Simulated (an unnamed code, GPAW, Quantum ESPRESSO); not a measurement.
# Bands by layer and vacuum level of monolayer GaS, part 4 of 9

How far below the vacuum do the levels of monolayer GaS lie, and where along the normal do they sit?

unnamed code, Quantum ESPRESSO 7.5 and GPAW 26.7.0; DFT, LDA, plane-wave PAW, default files, scalar-relativistic (the session's first sound run).

So far, gap on the k-mesh (eV): step 2 (the crystal that the slab is cut from) 1.44.

## 5. Quantum ESPRESSO: self-consistent run

This step: DFT, LDA, plane waves, ultrasoft GBRV pseudopotentials, scalar-relativistic (Quantum ESPRESSO 7.5).

The main run's cell is run in Quantum ESPRESSO, with other potentials, to see which digits hang on the program.

Input file scf.in:

```
&control
  calculation = 'scf'
  prefix = 'pes'
  outdir = './tmp'
  pseudo_dir = './pp'
  tprnfor = .true.
/
&system
  ibrav = 0
  nat = 4
  ntyp = 2
  ecutwfc = 40.0
  ecutrho = 200.0
  occupations = 'smearing'
  nbnd = 33
  smearing = 'fd'
  degauss = 0.00147
/
&electrons
  conv_thr = 2.4e-08
  mixing_beta = 0.3
  electron_maxstep = 120
  mixing_mode = 'local-TF'
/
ATOMIC_SPECIES
S 32.0600 s_lda_v1.4.uspp.F.UPF
Ga 69.7230 ga_lda_v1.4.uspp.F.UPF
CELL_PARAMETERS angstrom
 3.603648694 0.000000000 0.000000000
 -1.801824347 3.120851315 0.000000000
 0.000000000 0.000000000 19.567396309
ATOMIC_POSITIONS crystal
S 0.333333333 0.666666667 0.613844473
Ga 0.666666667 0.333333333 0.560954771
Ga 0.666666667 0.333333333 0.439045229
S 0.000000000 0.000000000 0.386155527
K_POINTS automatic
12 12 1 0 0 0
```

Started as:

```sh
> OMP_NUM_THREADS=1 mpirun -n 4 pw.x -nk 4 -in scf.in > scf.out
```

The program printed:

```text
Program PWSCF v.7.5 starts

     This program is part of the open-source Quantum ESPRESSO suite
     for quantum simulation of materials; please cite
         "P. Giannozzi et al., J. Phys.:Condens. Matter 21 395502 (2009);
         "P. Giannozzi et al., J. Phys.:Condens. Matter 29 465901 (2017);
         "P. Giannozzi et al., J. Chem. Phys. 152 154105 (2020);
          URL
     in publications or presentations arising from this work. More details at

     Parallel version (MPI & OpenMP), running on       4 processor cores
     Number of MPI processes:                 4
     Threads/MPI process:                     1

     MPI processes distributed on     1 nodes
     55783 MiB available memory on the printing compute node when the environment starts

     Current dimensions of program PWSCF are:
     Max number of different atomic species (ntypx) = 10
     Max number of k-points (npk) =  40000
     Max angular momentum in pseudopotentials (lmaxx) =  4
     Message from routine setup:
     using ibrav=0 with symmetry is DISCOURAGED, use correct ibrav instead

     K-points division:     npool     =       4
     Subspace diagonalization in iterative solution of the eigenvalue problem:
     a serial algorithm will be used

     G-vector sticks info
     --------------------
     sticks:   dense  smooth     PW     G-vecs:    dense   smooth      PW
     Sum         649     511    151                71063    50843    8415

     Using Slab Decomposition

     bravais-lattice index     =            0
     lattice parameter (alat)  =       6.8099  a.u.
     unit-cell volume          =    1485.0640 (a.u.)^3
     number of atoms/cell      =            4
     number of atomic types    =            2
     number of electrons       =        50.00
     number of Kohn-Sham states=           33
     kinetic-energy cutoff     =      40.0000  Ry
     charge density cutoff     =     200.0000  Ry
     scf convergence threshold =      2.4E-08
     mixing beta               =       0.3000
     number of iterations used =            8  local-TF  mixing
     Exchange-correlation=  SLA  PZ   NOGX NOGC
                           (   1   1   0   0   0   0   0)

     celldm(1)=   6.809909  celldm(2)=   0.000000  celldm(3)=   0.000000
     celldm(4)=   0.000000  celldm(5)=   0.000000  celldm(6)=   0.000000

     crystal axes: (cart. coord. in units of alat)
               a(1) = (   1.000000   0.000000   0.000000 )
               a(2) = (  -0.500000   0.866025   0.000000 )
               a(3) = (   0.000000   0.000000   5.429885 )

     reciprocal axes: (cart. coord. in units 2 pi/alat)
               b(1) = (  1.000000  0.577350 -0.000000 )
               b(2) = (  0.000000  1.154701  0.000000 )
               b(3) = (  0.000000 -0.000000  0.184166 )

     PseudoPot. # 1 for S  read from file:
     ./pp/s_lda_v1.4.uspp.F.UPF
     Pseudo is Ultrasoft + core correction, Zval =  6.0
     Generated by new atomic code, or converted to UPF format
     Using radial grid of  907 points,  6 beta functions with:
                l(1) =   0
                l(2) =   0
                l(3) =   1
                l(4) =   1
                l(5) =   2
                l(6) =   2
     Q(r) pseudized with  8 coefficients,  rinner =    1.300   1.300   1.300
                                                       1.300   1.300

     PseudoPot. # 2 for Ga read from file:
     ./pp/ga_lda_v1.4.uspp.F.UPF
     Pseudo is Ultrasoft + core correction, Zval = 19.0
     Generated by new atomic code, or converted to UPF format
     Using radial grid of  871 points,  6 beta functions with:
                l(1) =   0
                l(2) =   0
                l(3) =   1
                l(4) =   1
                l(5) =   2
                l(6) =   2
     Q(r) pseudized with  8 coefficients,  rinner =    1.250   1.250   1.250
                                                       1.250   1.250

     atomic species   valence    mass     pseudopotential
     S                 6.00    32.06000     S ( 1.00)
     Ga               19.00    69.72300     Ga( 1.00)

     12 Sym. Ops., with inversion, found ( 6 have fractional translation)

   Cartesian axes

     site n.     atom                  positions (alat units)
         1        S      tau(   1) = (  -0.0000000   0.5773503   3.3331046  )
         2        Ga     tau(   2) = (   0.5000000   0.2886751   3.0459196  )
         3        Ga     tau(   3) = (   0.5000000   0.2886751   2.3839649  )
         4        S      tau(   4) = (   0.0000000   0.0000000   2.0967799  )

     number of k points=    19  Fermi-Dirac smearing, width (Ry)=  0.0015
                       cart. coord. in units 2pi/alat
        k(    1) = (   0.0000000   0.0000000   0.0000000), wk =   0.0138889
        k(    2) = (   0.0000000   0.0962250   0.0000000), wk =   0.0833333
        k(    3) = (   0.0000000   0.1924501   0.0000000), wk =   0.0833333
        k(    4) = (   0.0000000   0.2886751   0.0000000), wk =   0.0833333
        k(    5) = (   0.0000000   0.3849002   0.0000000), wk =   0.0833333
        k(    6) = (   0.0000000   0.4811252   0.0000000), wk =   0.0833333
        k(    7) = (   0.0000000  -0.5773503   0.0000000), wk =   0.0416667
        k(    8) = (   0.0833333   0.1443376   0.0000000), wk =   0.0833333
        k(    9) = (   0.0833333   0.2405626   0.0000000), wk =   0.1666667
        k(   10) = (   0.0833333   0.3367877   0.0000000), wk =   0.1666667
        k(   11) = (   0.0833333   0.4330127   0.0000000), wk =   0.1666667
        k(   12) = (   0.0833333   0.5292377   0.0000000), wk =   0.1666667
        k(   13) = (   0.1666667   0.2886751   0.0000000), wk =   0.0833333
        k(   14) = (   0.1666667   0.3849002   0.0000000), wk =   0.1666667
        k(   15) = (   0.1666667   0.4811252   0.0000000), wk =   0.1666667
        k(   16) = (   0.1666667   0.5773503   0.0000000), wk =   0.0833333
        k(   17) = (   0.2500000   0.4330127   0.0000000), wk =   0.0833333
        k(   18) = (   0.2500000   0.5292377   0.0000000), wk =   0.1666667
        k(   19) = (   0.3333333   0.5773503   0.0000000), wk =   0.0277778

     Dense  grid:    71063 G-vectors     FFT dimensions: (  36,  36, 180)

     Smooth grid:    50843 G-vectors     FFT dimensions: (  27,  27, 150)

     Initial potential from superposition of free atoms

     starting charge      47.9999, renormalised to      50.0000

     negative rho (up, down):  2.410E-03 0.000E+00
     Starting wfcs are   32 randomized atomic wfcs +    1 random wfcs

[...]
Davidson diagonalization with overlap
     ethr =  6.38E-07,  avg # of iterations = 11.4

     negative rho (up, down):  3.327E-03 0.000E+00

     total energy              =    -878.30428391 Ry
     estimated scf accuracy    <       0.00038508 Ry

     iteration # 11     ecut=    40.00 Ry     beta= 0.30
     Davidson diagonalization with overlap
     ethr =  6.38E-07,  avg # of iterations =  9.2

     negative rho (up, down):  7.131E-04 0.000E+00

     total energy              =    -878.30440031 Ry
     estimated scf accuracy    <       0.00018366 Ry

     iteration # 12     ecut=    40.00 Ry     beta= 0.30
     Davidson diagonalization with overlap
     ethr =  3.67E-07,  avg # of iterations = 10.2

     negative rho (up, down):  4.503E-04 0.000E+00

     total energy              =    -878.30433563 Ry
     estimated scf accuracy    <       0.00010975 Ry

     iteration # 13     ecut=    40.00 Ry     beta= 0.30
     Davidson diagonalization with overlap
     ethr =  2.20E-07,  avg # of iterations =  6.2

     negative rho (up, down):  3.786E-04 0.000E+00

     total energy              =    -878.30436499 Ry
     estimated scf accuracy    <       0.00000067 Ry

     iteration # 14     ecut=    40.00 Ry     beta= 0.30
     Davidson diagonalization with overlap
     ethr =  1.33E-09,  avg # of iterations =  8.3

     negative rho (up, down):  3.671E-04 0.000E+00

     total energy              =    -878.30436259 Ry
     estimated scf accuracy    <       0.00001005 Ry

     iteration # 15     ecut=    40.00 Ry     beta= 0.30
     Davidson diagonalization with overlap
     ethr =  1.33E-09,  avg # of iterations =  3.0

     negative rho (up, down):  3.504E-04 0.000E+00

     total energy              =    -878.30436519 Ry
     estimated scf accuracy    <       0.00000016 Ry

     iteration # 16     ecut=    40.00 Ry     beta= 0.30
     Davidson diagonalization with overlap
     ethr =  3.21E-10,  avg # of iterations =  2.0

     negative rho (up, down):  3.467E-04 0.000E+00

     total energy              =    -878.30436525 Ry
     estimated scf accuracy    <       0.00000014 Ry

     iteration # 17     ecut=    40.00 Ry     beta= 0.30
     Davidson diagonalization with overlap
     ethr =  2.86E-10,  avg # of iterations =  2.0

     negative rho (up, down):  3.413E-04 0.000E+00

     End of self-consistent calculation

          k = 0.0000 0.0000 0.0000 (  6291 PWs)   bands (ev):

   -94.7929 -94.7929 -94.7911 -94.7911 -94.7624 -94.7419 -15.9408 -15.7517
   -15.7517 -15.7226 -15.7226 -15.6489 -15.6489 -15.6216 -15.4991 -15.4991
   -15.0141 -14.6201  -7.6166  -4.7236  -2.5338  -2.5338  -2.4467  -2.4467
    -1.5101   0.7176   1.8441   3.5521   3.5521   4.3646   4.3816   4.7625
     4.7625

          k = 0.0000 0.0962 0.0000 (  6296 PWs)   bands (ev):

   -94.7930 -94.7929 -94.7912 -94.7912 -94.7623 -94.7418 -15.9415 -15.7779
   -15.7679 -15.7513 -15.7173 -15.6525 -15.6457 -15.5899 -15.4997 -15.4903
   -14.9147 -14.5425  -7.5688  -4.7235  -3.0635  -2.9483  -2.6571  -2.5428
    -1.4286   1.1682   2.2447   3.2194   3.7026   4.3727   4.4895   4.6408
     4.9932

          k = 0.0000 0.1925 0.0000 (  6306 PWs)   bands (ev):

   -94.7931 -94.7931 -94.7913 -94.7912 -94.7623 -94.7417 -15.9480 -15.8462
   -15.8157 -15.7506 -15.7031 -15.6604 -15.6362 -15.5660 -15.5013 -15.4607
   -14.6475 -14.3193  -7.4648  -4.9236  -4.0214  -3.7423  -2.9561  -2.7927
    -1.3943   1.6635   2.5445   2.9820   4.0336   4.3945   4.7669   4.8604
     5.7276

          k = 0.0000 0.2887 0.0000 (  6356 PWs)   bands (ev):

   -94.7933 -94.7931 -94.7918 -94.7915 -94.7624 -94.7417 -15.9680 -15.9100
   -15.8427 -15.7505 -15.6838 -15.6700 -15.6220 -15.5630 -15.5035 -15.4245
   -14.2613 -13.9823  -7.4668  -5.7743  -4.7923  -3.9028  -3.3074  -3.1001
    -1.5279   1.4122   2.2531   2.8472   4.2974   4.8737   5.1303   5.5926
     5.9750

          k = 0.0000 0.3849 0.0000 (  6364 PWs)   bands (ev):

[...]
6.3419

          k = 0.0000 0.4811 0.0000 (  6364 PWs)   bands (ev):

[...]
7.0798

          k = 0.0000-0.5774 0.0000 (  6370 PWs)   bands (ev):

[...]
7.3217

          k = 0.0833 0.1443 0.0000 (  6301 PWs)   bands (ev):

[...]
5.4702

          k = 0.0833 0.2406 0.0000 (  6326 PWs)   bands (ev):

[...]
5.8853

          k = 0.0833 0.3368 0.0000 (  6346 PWs)   bands (ev):

[...]
6.0835

          k = 0.0833 0.4330 0.0000 (  6352 PWs)   bands (ev):

[...]
6.5559

          k = 0.0833 0.5292 0.0000 (  6367 PWs)   bands (ev):

[...]
7.2256

          k = 0.1667 0.2887 0.0000 (  6327 PWs)   bands (ev):

[...]
6.0119

          k = 0.1667 0.3849 0.0000 (  6346 PWs)   bands (ev):

[...]
6.3052

          k = 0.1667 0.4811 0.0000 (  6345 PWs)   bands (ev):

[...]
6.9994

          k = 0.1667 0.5774 0.0000 (  6373 PWs)   bands (ev):

[...]
7.7466

          k = 0.2500 0.4330 0.0000 (  6345 PWs)   bands (ev):

[...]
6.8569

          k = 0.2500 0.5292 0.0000 (  6352 PWs)   bands (ev):

   -94.7934 -94.7932 -94.7918 -94.7916 -94.7624 -94.7417 -16.0141 -16.0003
   -15.8551 -15.7406 -15.7160 -15.6323 -15.6137 -15.5464 -15.5241 -15.3693
   -13.0249 -12.9668  -8.4039  -7.4713  -5.4631  -5.4276  -3.8026  -3.4317
    -2.6537   1.8744   2.2521   2.6046   4.8621   5.6785   5.9799   6.3900
     7.0660

          k = 0.3333 0.5774 0.0000 (  6339 PWs)   bands (ev):

   -94.7933 -94.7933 -94.7917 -94.7917 -94.7623 -94.7417 -16.0088 -16.0088
   -15.8551 -15.7300 -15.7300 -15.6225 -15.6225 -15.5350 -15.5350 -15.3677
   -12.9160 -12.9160  -8.4322  -7.4576  -5.7083  -5.7083  -3.4292  -3.4291
    -2.9506   2.0371   2.0371   2.5341   5.6128   6.3031   6.3031   6.3187
     7.0807

     the Fermi energy is    -0.0956 ev

!    total energy              =    -878.30436527 Ry
     estimated scf accuracy    <          7.6E-09 Ry
     smearing contrib. (-TS)   =       0.00000000 Ry
     internal energy E=F+TS    =    -878.30436527 Ry

     The total energy is F=E-TS. E is the sum of the following terms:
     one-electron contribution =   -3276.65334685 Ry
     hartree contribution      =    1640.03360699 Ry
     xc contribution           =    -112.31664841 Ry
     ewald contribution        =     870.63202301 Ry

     convergence has been achieved in  17 iterations

     negative rho (up, down):  3.413E-04 0.000E+00

     Forces acting on atoms (cartesian axes, Ry/au):

     atom    1 type  1   force =    -0.00000000   -0.00000000    0.00435659
     atom    2 type  2   force =     0.00000000    0.00000000    0.00085054
     atom    3 type  2   force =     0.00000000   -0.00000000   -0.00085054
     atom    4 type  1   force =    -0.00000000   -0.00000000   -0.00435659

     Total force =     0.006277     Total SCF correction =     0.000957
     SCF correction compared to forces is large: reduce conv_thr to get better values

     XML data file, charge density, pseudopotentials, collected wavefunctions

     Called by init_run:

     Called by electrons:

     Called by c_bands:

     Called by *egterg:

     Called by h_psi:

     General routines

     Parallel routines

=------------------------------------------------------------------------------=
   JOB DONE.
=------------------------------------------------------------------------------=
```

This step gave:

* free energy: -11949.9397 eV
* Fermi energy: -0.09564 eV
* gap on the k-mesh: 2.103 eV

## 6. Quantum ESPRESSO: planar potential

pp.x writes the bare plus Hartree potential and average.x takes its planar mean, whose flat part in the vacuum is the vacuum level.

Input file pp.in:

```
&inputpp
  prefix = 'pes'
  outdir = './tmp'
  filplot = 'v.dat'
  plot_num = 11
/
```

Input file average.in:

```
1
v.dat
1.0
400
3
3.779
```

Started as:

```sh
> OMP_NUM_THREADS=1 pp.x -in pp.in > pp.out
> OMP_NUM_THREADS=1 average.x < average.in > average.out
```

The program printed:

```text
[banner, memory and clock lines left out]
Program POST-PROC v.7.5 starts

          URL

     ./tmp/pes.save/

     IMPORTANT: XC functional enforced from input :
     Exchange-correlation= PZ
                           (   1   1   0   0   0   0   0)
     Any further DFT definition will be discarded
     Please, verify this is what you really want

     G-vector sticks info

     negative rho (up, down):  3.413E-04 0.000E+00

     Calling punch_plot, plot_num =  11
     Writing data to file  v.dat
     Message from routine chdens:
     namelist plot not found or invalid, exiting
```

Numbers from this step:

```
upper vacuum level less the lowest empty level (Kohn–Sham affinity) : 4.159 eV
```

From the valence-band maximum. Planar mean, electrostatic potential against z:

```csv
z (Å),"planar mean, electrostatic potential (eV)"
0.0,6.26
0.5,6.26
1.0,6.26
1.5,6.26
2.0,6.26
2.5,6.26
3.0,6.26
3.5,6.26
4.0,6.26
4.5,6.26
5.0,6.25
5.5,6.19
6.0,5.92
6.5,4.64
7.0,-1.04
7.5,-10.4
8.0,-9.60
8.5,-8.73
9.0,-4.63
9.5,1.91
10.0,2.28
10.5,-3.60
11.0,-8.55
11.5,-9.30
12.0,-10.8
12.5,-2.48
13.0,4.27
13.5,5.84
14.0,6.17
14.5,6.24
15.0,6.26
15.5,6.26
16.0,6.26
16.5,6.26
17.0,6.26
17.5,6.26
18.0,6.26
18.5,6.26
19.0,6.26
19.5,6.26
```

(Part 4 of 9 ends here.)

[Logs are printed without paths, hosts, clocks, repeated set-up lines and the standing remarks that a program may print on its own settings, such as how far it seeks lower states.]

[Hosts, paths, dates, database ids (printed as entryN), source tags and the programs' standing remarks are cut or masked in the printed files.]

[Maps of the electrostatic potential energy from the unnamed code leave out the sawtooth potential of an applied field or a dipole correction, so their vacuum need not be flat; work functions include it.]
